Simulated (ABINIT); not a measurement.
# Te2Mo (P6_3/mmc): a self-consistent loop beyond G0W0, cycle by cycle

Aim: iterate the self-energy on Te2Mo (P6_3/mmc) and follow the gap from cycle to cycle.

Program: ABINIT 10.8.3. Level of theory: PBE and many-body steps on it, plane waves. Results are calculated unless marked as measured.

**The experiments to reproduce.**

- Gap 0.96 ± 0.02 eV: smallest (indirect) quasiparticle gap from STS band onsets; scanning tunneling spectroscopy; 77 K; bulk crystal (um-thick flakes cleaved in ultrahigh vacuum) (“Surface transport and band gap structure of exfoliated 2H-MoTe2 crystals”, 2014, arxiv:1407.1219).

- Gap 0.83 ± 0.05 eV: smallest (indirect) gap from electron and hole threshold voltage difference; ionic-liquid gated field-effect transistor; 270 K; film (exfoliated flakes 20-40 nm thick on SiO2/Si) (“Surface transport and band gap structure of exfoliated 2H-MoTe2 crystals”, 2014, arxiv:1407.1219).

- Gap 1.06 eV: direct gap at K (A transition); photoreflectance; 295 K; bulk crystal (commercial Bridgman-grown bulk crystal) (“Photoacoustic and modulated reflectance studies of indirect and direct band gap in van der Waals crystals”, 2017, pmc:5684221).

- Gap 0.94 eV: indirect optical gap from PL (phonon-assisted emission peak); photoluminescence; 300 K; bulk crystal (thick exfoliated flake, about 50 layers or more) (“Direct versus indirect band gap emission and exciton-exciton annihilation in atomically thin molybdenum ditelluride (MoTe2)”, 2016, arxiv:1602.03071).

- Gap 1.03 eV: direct optical gap (A exciton hot luminescence) from PL; photoluminescence; 300 K; bulk crystal (thick exfoliated flake, about 50 layers or more) (“Direct versus indirect band gap emission and exciton-exciton annihilation in atomically thin molybdenum ditelluride (MoTe2)”, 2016, arxiv:1602.03071).

This is a selection; 1 further report is not listed.

**1. Set-up**

It takes space group P6_3/mmc (No. 194, hexagonal). The conventional cell has a = 3.518 Å, b = 3.518 Å, c = 13.974 Å, α = 90.00°, β = 90.00°, γ = 120.00°. Nearest to Te lie 3 Mo at 2.72 Å. Nearest to Mo lie 6 Te at 2.72 Å. Farther neighbours and most contacts between anions are not listed.

The cell and positions come from the Crystallography Open Database and are kept as given unless a step says otherwise. Spin-orbit coupling is left out unless a step names it.

**2. Empty states on the mesh, 3×3×1 mesh, 191 bands**

This step: ABINIT 10.8.3; DFT, PBE, plane waves, norm-conserving pseudopotentials.

The sums over transitions need many empty states on a uniform mesh; this step solves for them.

Contents of run.abi:

```
acell 3*1.0 Angstrom
rprim 
  3.518200000003 -0.000000000001 0.000000000000
  -1.759100000001 3.046850575598 0.000000000000
  0.000000000000 0.000000000000 13.973600000000
ntypat 2
znucl 52 42
natom 6
typat 1 1 1 1 2 2
xred 
  0.333333333333 0.666666666667 0.621000000000
  0.666666666667 0.333333333333 0.121000000000
  0.333333333333 0.666666666667 0.879000000000
  0.666666666667 0.333333333333 0.379000000000
  0.333333333333 0.666666666667 0.250000000000
  0.666666666667 0.333333333333 0.750000000000
pp_dirpath "pseudos"
pseudos "Te.upf, Mo.upf"
ecut 39
ngkpt 3 3 1
nshiftk 1
shiftk 0 0 0
kptopt 1
chksymbreak 0
iscf -2
irdden 1
istwfk *1
nband 191
nbdbuf 16
tolwfr 1e-09
nstep 60
prtvol 0
indata_prefix "in"
outdata_prefix "out"
tmpdata_prefix "tmp"
```

Command:

```bash
$ OMP_NUM_THREADS=1 mpirun -n 3 abinit run.abi > log
```

Numbers of over 12 decimals in the logs are rounded to 6 here.

The log of the run:

```text
.Version 10.8.3 of ABINIT. v10.8.2 released Aug 2026.

 Symmetries : space group P6_3/m m c (#194); Bravais hP (primitive hexag.)
[... echo of the input left out ...]
== DATASET  1 ==================================================================
-   mpi_nproc: 3, omp_nthreads: 1 (-1 if OMP is not activated)

--- !DatasetInfo
iteration_state: {dtset: 1, }
dimensions: {natom: 6, nkpt: 3, mband: 191, nsppol: 1, nspinor: 1, nspden: 1, mpw: 11799, }
cutoff_energies: {ecut:  39.0, pawecutdg:  -1.0, }
[...]
1.69200    1.73432    1.74169    1.76242    1.77191    1.77191    1.78444    1.78444
   1.80221    1.80221    1.80291    1.80291    1.80317    1.80317    1.80462    1.84045
   1.87681    1.87681    1.89202    1.89204    1.91112    1.94733    1.95230
 prteigrs : prtvol=0 or 1, do not print more k-points.

== END DATASET(S) ==============================================================
================================================================================

 -outvars: echo values of variables after computation  --------
            nband         191
             nkpt           3
          spgroup         194
 [... the other variables as echoed above ...]

 Calculation completed.
```

It took 2.3 min on 3 MPI ranks of Intel Xeon 6975P-C (Granite Rapids), shared host; peak memory 0.42 GiB.

Numbers from this step:

```yaml
gap: 0.9744 eV
k_of_the_valence_top: 0, 0, 0
k_of_the_conduction_bottom: 0.3333, 0.3333, 0
least_direct_gap: 1.038 eV
k_points_computed: 3
lowest_point_of_the_top_converged_band_above_the_valence_top: 36.59 eV
```

On this mesh the gap is 0.974 eV.

The density comes from a self-consistent run that is not shown.

**3. Screening, 3×3×1 mesh, 175 bands, screening to 108.8 eV**

The RPA dielectric matrix is built and inverted for each q.

This step: RPA screening on PBE, plane waves, norm-conserving pseudopotentials.

run.abi: that of step 2 with these lines changed.

```diff
@@ -24,10 +24,11 @@
 chksymbreak 0
-iscf -2
-irdden 1
 istwfk *1
-nband 191
-nbdbuf 16
-tolwfr 1e-09
-nstep 60
-prtvol 0
+occopt 1
+irdwfk 1
+optdriver 3
+nband 175
+ecuteps 4
+inclvkb 2
+awtr 1
+symchi 1
 indata_prefix "in"
```

Command:

```bash
$ OMP_NUM_THREADS=1 mpirun -n 4 abinit run.abi > log
```

The log of the run:

```text
.Version 10.8.3 of ABINIT. v10.8.2 released Aug 2026.

 Symmetries : space group P6_3/m m c (#194); Bravais hP (primitive hexag.)
[... echo of the input left out ...]
== DATASET  1 ==================================================================
-   mpi_nproc: 4, omp_nthreads: 1 (-1 if OMP is not activated)

--- !DatasetInfo
iteration_state: {dtset: 1, }
dimensions: {natom: 6, nkpt: 3, mband: 175, nsppol: 1, nspinor: 1, nspden: 1, mpw: 11799, }
cutoff_energies: {ecut:  39.0, pawecutdg:  -1.0, }
electrons: {nelect:   1.24000000E+02, charge:   0.00000000E+00, occopt:   1.00000000E+00, tsmear:   1.00000000E-02, }

 SCREENING: Calculation of the susceptibility and dielectric matrices

 Based on a program developped by R.W. Godby, V. Olevano, G. Onida, and L. Reining.
 Incorporated in ABINIT by V. Olevano, G.-M. Rignanese, and M. Torrent.
.Using double precision arithmetic ; gwpc =  8

[... cell and pseudopotentials left out ...]
--------------------------------------------------------------------------------

 ==== K-mesh for the wavefunctions ====
 Number of points in the irreducible wedge :     3
[... list of points left out ...]
 Together with 24 symmetry operations and time-reversal symmetry
 yields     9 points in the full Brillouin Zone.

 ==== Q-mesh for the screening function ====
 Number of points in the irreducible wedge :     3
[... list of points left out ...]
 Together with 24 symmetry operations and time-reversal symmetry
 yields     9 points in the full Brillouin Zone.

 setmesh: FFT mesh size selected  =    24x   24x  100
          total number of points  =        57600

 vcoul_init : cutoff-mode = AUXILIARY_FUNCTION
 q-points for optical limit:   1
     1)      0.000010    0.000020    0.000030

- screening: taking advantage of time-reversal symmetry
- Maximum band index for partially occupied states nbvw = 62
- Remaining bands to be divided among processors   nbcw = 113
- Number of bands treated by each node ~28

 Number of electrons calculated from density =  124.0000; Expected =  124.0000
 average of density, n =  0.122672
 r_s =    1.2485
 omega_plasma =   33.7853 [eV]

 calculating chi0 at frequencies [eV] :
  1    0.000000E+00    0.000000E+00
  2    0.000000E+00    3.378533E+01

--------------------------------------------------------------------------------
  q-point number  1        q = ( 0.000000, 0.000000, 0.000000) [r.l.u.]
--------------------------------------------------------------------------------
[... chi0 elements left out ...]
 For q-point:  0.000010 0.000020 0.000030
  dielectric constant =  20.5265
  dielectric constant without local fields =  23.1203

  Average fulfillment of the sum rule on Im[epsilon] for q-point    1 :     56.13  [%]
[... wings left out ...]
  q-point number  2        q = ( 0.333333, 0.000000, 0.000000) [r.l.u.]
--------------------------------------------------------------------------------
[... chi0 elements left out ...]
  Average fulfillment of the sum rule on Im[epsilon] for q-point    2 :     52.01  [%]

 [... 1 further q-points ...]
```

Wall time 2.4 min (4 MPI ranks); peak memory 2.1 GiB; 9.7 min of CPU time.

This step gave:

* ε∞ with local fields, on this mesh, along the program's q direction: 20.53
* the same without local fields: 23.12
* plasma frequency: 33.79 eV
* plane waves in the screening matrix: 341

Local fields lower ε∞ by 11 %. On a Γ-centred mesh this coarse the value itself is usually too large, while a short band sum pulls it down.

**4. G0W0**

The self-energy is evaluated for the states that the input lists, and the levels follow from it, in one-shot runs by the linearised quasiparticle equation.

This step: G0W0 on PBE, plane waves, norm-conserving pseudopotentials.

run.abi: that of step 3 with these lines changed.

```diff
@@ -27,8 +27,17 @@
 irdwfk 1
-optdriver 3
+optdriver 4
 nband 175
+gwcalctyp 0
+ecutsigx 39
+symsigma 1
+nkptgw 2
+kptgw 
+  0.0000000000 0.0000000000 0.0000000000
+  0.3333333333 0.3333333333 0.0000000000
+bdgw 
+  61 64
+  61 64
 ecuteps 4
-inclvkb 2
-awtr 1
-symchi 1
+irdscr 1
+ppmodel 1
 indata_prefix "in"
```

The log of the run:

```text
.Version 10.8.3 of ABINIT. v10.8.2 released Aug 2026.

 Symmetries : space group P6_3/m m c (#194); Bravais hP (primitive hexag.)
[... echo of the input left out ...]
== DATASET  1 ==================================================================
-   mpi_nproc: 4, omp_nthreads: 1 (-1 if OMP is not activated)

--- !DatasetInfo
iteration_state: {dtset: 1, }
dimensions: {natom: 6, nkpt: 3, mband: 175, nsppol: 1, nspinor: 1, nspden: 1, mpw: 11799, }
cutoff_energies: {ecut:  39.0, pawecutdg:  -1.0, }
electrons: {nelect:   1.24000000E+02, charge:   0.00000000E+00, occopt:   1.00000000E+00, tsmear:   1.00000000E-02, }

 SIGMA: Calculation of the GW corrections

 Based on a program developped by R.W. Godby, V. Olevano, G. Onida, and L. Reining.
 Incorporated in ABINIT by V. Olevano, G.-M. Rignanese, and M. Torrent.
.Using double precision arithmetic ; gwpc =  8

[... cell and pseudopotentials left out ...]
--------------------------------------------------------------------------------

 ==== K-mesh for the wavefunctions ====
 Number of points in the irreducible wedge :     3
[... list of points left out ...]
 Together with 24 symmetry operations and time-reversal symmetry
 yields     9 points in the full Brillouin Zone.

 ==== Q-mesh for screening function ====
 Number of points in the irreducible wedge :     3
[... list of points left out ...]
 Together with 24 symmetry operations and time-reversal symmetry
 yields     9 points in the full Brillouin Zone.

 vcoul_init : cutoff-mode = AUXILIARY_FUNCTION
 q-points for optical limit:   1
     1)      0.000010    0.000020    0.000030
 setmesh: FFT mesh size selected  =    36x   36x  150
          total number of points  =       194400

 Number of electrons calculated from density =  124.0000; Expected =  124.0000
 average of density, n =  0.122672
 r_s =    1.2485
 omega_plasma =   33.7853 [eV]

 === KS Band Gaps ===
  >>>> For spin  1
   Minimum direct gap =   1.0383 [eV], located at k-point      :   0.3333  0.3333  0.0000
   Fundamental gap    =   0.9744 [eV], Top of valence bands at :   0.0000  0.0000  0.0000
                                       Bottom of conduction at :   0.3333  0.3333  0.0000
 SIGMA fundamental parameters:
 PLASMON POLE MODEL  1
 number of plane-waves for SigmaX                11799
 number of plane-waves for SigmaC and W            341
 number of plane-waves for wavefunctions         11799
 number of bands                                   175
 number of independent spin polarizations            1
 number of spinorial components                      1
 number of k-points in IBZ                           3
 number of q-points in IBZ                           3
 number of symmetry operations                      24
 number of k-points in BZ                            9
 number of q-points in BZ                            9
 number of frequencies for dSigma/dE                 9
 frequency step for dSigma/dE [eV]                0.25
 number of omega for Sigma on real axis              0
 max omega for Sigma on real axis  [eV]           0.00
 zcut for avoiding poles [eV]                     0.10

 EPSILON^-1 parameters (SCR file):
 dimension of the eps^-1 matrix on file            341
 dimension of the eps^-1 matrix used               341
 number of plane-waves for wavefunctions         11799
 number of bands                                   175
 number of q-points in IBZ                           3
 number of frequencies                               2
 number of real frequencies                          1
 number of imag frequencies                          1

 matrix elements of self-energy operator (all in [eV])

 Perturbative Calculation

--- !SelfEnergy_ee
iteration_state: {dtset: 1, }
kpoint     : [   0.000,    0.000,    0.000, ]
spin       : 1
KS_gap     :    2.904
QP_gap     :    3.142
Delta_QP_KS:    0.238
data: !SigmaeeData |
     Band     E0 <VxcDFT>   SigX SigC(E0)      Z dSigC/dE  Sig(E)    E-E0       E
       61   9.602 -13.464 -15.349   1.850   0.804  -0.244 -13.492  -0.028   9.574
       62   9.928 -16.262 -16.780   1.107   0.781  -0.280 -15.802   0.460  10.388
       63  12.832 -15.025 -10.693  -3.456   0.797  -0.255 -14.327   0.698  13.531
       64  12.832 -15.025 -10.693  -3.456   0.797  -0.255 -14.327   0.698  13.531

--- !SelfEnergy_ee
iteration_state: {dtset: 1, }
kpoint     : [   0.333,    0.333,    0.000, ]
spin       : 1
KS_gap     :    1.038
QP_gap     :    1.477
Delta_QP_KS:    0.439
data: !SigmaeeData |
     Band     E0 <VxcDFT>   SigX SigC(E0)      Z dSigC/dE  Sig(E)    E-E0       E
       61   9.625 -15.512 -16.602   1.605   0.778  -0.286 -15.111   0.400  10.026
       62   9.864 -16.259 -17.224   1.590   0.777  -0.287 -15.774   0.485  10.349
       63  10.903 -17.026 -12.263  -3.569   0.773  -0.294 -16.103   0.924  11.826
       64  10.903 -17.026 -12.263  -3.569   0.773  -0.294 -16.103   0.924  11.826

== END DATASET(S) ==============================================================
================================================================================

 -outvars: echo values of variables after computation  --------
           etotal      0.0000000000E+00
            nband         175
             nkpt           3
          spgroup         194
 [... the other variables as echoed above ...]

 Calculation completed.
```

Run time: 12 s. Hardware: 4 MPI ranks; peak memory 1.4 GiB.

Numbers from this step:

```
G0W0 gap on the points computed              : 1.438 eV
starting gap on the mesh                     : 0.9744 eV
k of the valence top                         : 0, 0, 0
k of the conduction bottom                   : 0.3333, 0.3333, 0
Z at the valence top                         : 0.781
Z at the conduction bottom                   : 0.773
least direct G0W0 gap on the computed points : 1.477 eV
```

The gap on the mesh goes from 0.97 eV to 1.44 eV, a correction of +0.46 eV.

**5. QSGW, cycle 1**

This step: QSGW on PBE, plane waves, norm-conserving pseudopotentials.

run.abi: that of step 4 with these lines changed.

```diff
@@ -29,12 +29,14 @@
 nband 175
-gwcalctyp 0
+gwcalctyp 28
 ecutsigx 39
-symsigma 1
-nkptgw 2
+symsigma 0
+nkptgw 3
 kptgw 
   0.0000000000 0.0000000000 0.0000000000
+  0.3333333333 0.0000000000 0.0000000000
   0.3333333333 0.3333333333 0.0000000000
 bdgw 
-  61 64
-  61 64
+  49 68
+  49 68
+  49 68
 ecuteps 4
@@ -42,2 +44,3 @@
 ppmodel 1
+rhoqpmix 0.3
 indata_prefix "in"
```

The log of the run:

```text
.Version 10.8.3 of ABINIT. v10.8.2 released Aug 2026.

 Symmetries : space group P6_3/m m c (#194); Bravais hP (primitive hexag.)
[... echo of the input left out ...]
== DATASET  1 ==================================================================
-   mpi_nproc: 4, omp_nthreads: 1 (-1 if OMP is not activated)

--- !DatasetInfo
iteration_state: {dtset: 1, }
dimensions: {natom: 6, nkpt: 3, mband: 175, nsppol: 1, nspinor: 1, nspden: 1, mpw: 11799, }
cutoff_energies: {ecut:  39.0, pawecutdg:  -1.0, }
electrons: {nelect:   1.24000000E+02, charge:   0.00000000E+00, occopt:   1.00000000E+00, tsmear:   1.00000000E-02, }

 SIGMA: Calculation of the GW corrections

 Based on a program developped by R.W. Godby, V. Olevano, G. Onida, and L. Reining.
 Incorporated in ABINIT by V. Olevano, G.-M. Rignanese, and M. Torrent.
.Using double precision arithmetic ; gwpc =  8

[... cell and pseudopotentials left out ...]
--------------------------------------------------------------------------------

 ==== K-mesh for the wavefunctions ====
 Number of points in the irreducible wedge :     3
[... list of points left out ...]
 Together with 24 symmetry operations and time-reversal symmetry
 yields     9 points in the full Brillouin Zone.

 ==== Q-mesh for screening function ====
 Number of points in the irreducible wedge :     3
[... list of points left out ...]
 Together with 24 symmetry operations and time-reversal symmetry
 yields     9 points in the full Brillouin Zone.

 vcoul_init : cutoff-mode = AUXILIARY_FUNCTION
 q-points for optical limit:   1
     1)      0.000010    0.000020    0.000030
 setmesh: FFT mesh size selected  =    36x   36x  150
          total number of points  =       194400

 Number of electrons calculated from density =  124.0000; Expected =  124.0000
[...]
--- !SelfEnergy_ee
iteration_state: {dtset: 1, }
kpoint     : [   0.333,    0.000,    0.000, ]
spin       : 1
KS_gap     :    1.875
QP_gap     :    2.529
Delta_QP_KS:    0.655
data: !SigmaeeData |
     Band     E_DFT   <VxcDFT>   E(N-1)  <Hhartree>   SigX  SigC[E(N-1)]    Z     dSigC/dE  Sig[E(N)]  DeltaE  E(N)_pert E(N)_diago
[...]
--- !SelfEnergy_ee
iteration_state: {dtset: 1, }
kpoint     : [   0.333,    0.333,    0.000, ]
spin       : 1
KS_gap     :    1.038
QP_gap     :    1.609
Delta_QP_KS:    0.571
data: !SigmaeeData |
     Band     E_DFT   <VxcDFT>   E(N-1)  <Hhartree>   SigX  SigC[E(N-1)]    Z     dSigC/dE  Sig[E(N)]  DeltaE  E(N)_pert E(N)_diago
[...]
67    12.239   -16.721    12.239    28.960   -12.092    -3.497     1.000     0.000   -15.589     1.132    13.371    13.399
       68    12.239   -16.721    12.239    28.960   -12.092    -3.497     1.000     0.000   -15.589     1.132    13.371    13.400

 New Fermi energy :        4.124969E-01 Ha ,    1.122461E+01 eV

 === QP Band Gaps ===
  >>>> For spin  1
   Minimum direct gap =   1.4261 [eV], located at k-point      :   0.3333  0.3333  0.0000
   Fundamental gap    =   1.3887 [eV], Top of valence bands at :   0.0000  0.0000  0.0000
                                       Bottom of conduction at :   0.3333  0.3333  0.0000

 writing QP data on file : out_QPS

 Convergence of QP corrections
 >>>>> For spin  1 <<<<<
.  kptgw no:  1; Maximum DeltaE = (   0.000   0.000) for band index: 20
.  kptgw no:  2; Maximum DeltaE = (   0.000   0.000) for band index: 19
.  kptgw no:  3; Maximum DeltaE = (   0.458   0.000) for band index: 15

== END DATASET(S) ==============================================================
================================================================================

 -outvars: echo values of variables after computation  --------
           etotal      0.0000000000E+00
            nband         175
             nkpt           3
          spgroup         194
 [... the other variables as echoed above ...]

 Calculation completed.
```

Run time: 81 s. Hardware: 4 MPI ranks; peak memory 2.2 GiB.

Numbers from this step:

| Quantity | Value |
| --- | --- |
| quasiparticle gap on the points computed | 1.389 eV |
| gap of the density functional on the mesh | 0.9744 eV |
| k of the valence top | 0, 0, 0 |
| k of the conduction bottom | 0.3333, 0.3333, 0 |
| Z at the valence top | 1 |
| Z at the conduction bottom | 1 |
| least direct quasiparticle gap on the computed points | 1.426 eV |

Against G0W0 in ABINIT (3×3×1 mesh, 175 bands, screening to 108.8 eV, Godby-Needs plasmon pole), the gap moves by −0.049 eV.

(Part 1 of 3 ends here.)

[Paths, hosts, dates, memory and timing lines, banners, echoed tables and standing remarks are left out of the program output.]

[Logs are printed without paths, hosts, clocks, repeated set-up lines and the standing remarks that a program may print on its own settings, such as how far it seeks lower states.]

[Runs of the session that timed out or met a known fault of the program may be left out.]

[Hosts, paths, dates, database ids (printed as entryN), source tags and the programs' standing remarks are cut or masked in the printed files.]

[G0W0 gaps are taken among the corrected bands and points alone; a level outside them can change the order at an edge.]

[Where the unnamed code stands beside ABINIT at settings called matched, ABINIT's density can come from a denser mesh and the files from another edition; pairs whose starting gaps differed by over 0.03 eV were left out, so agreement reads better than it is.]
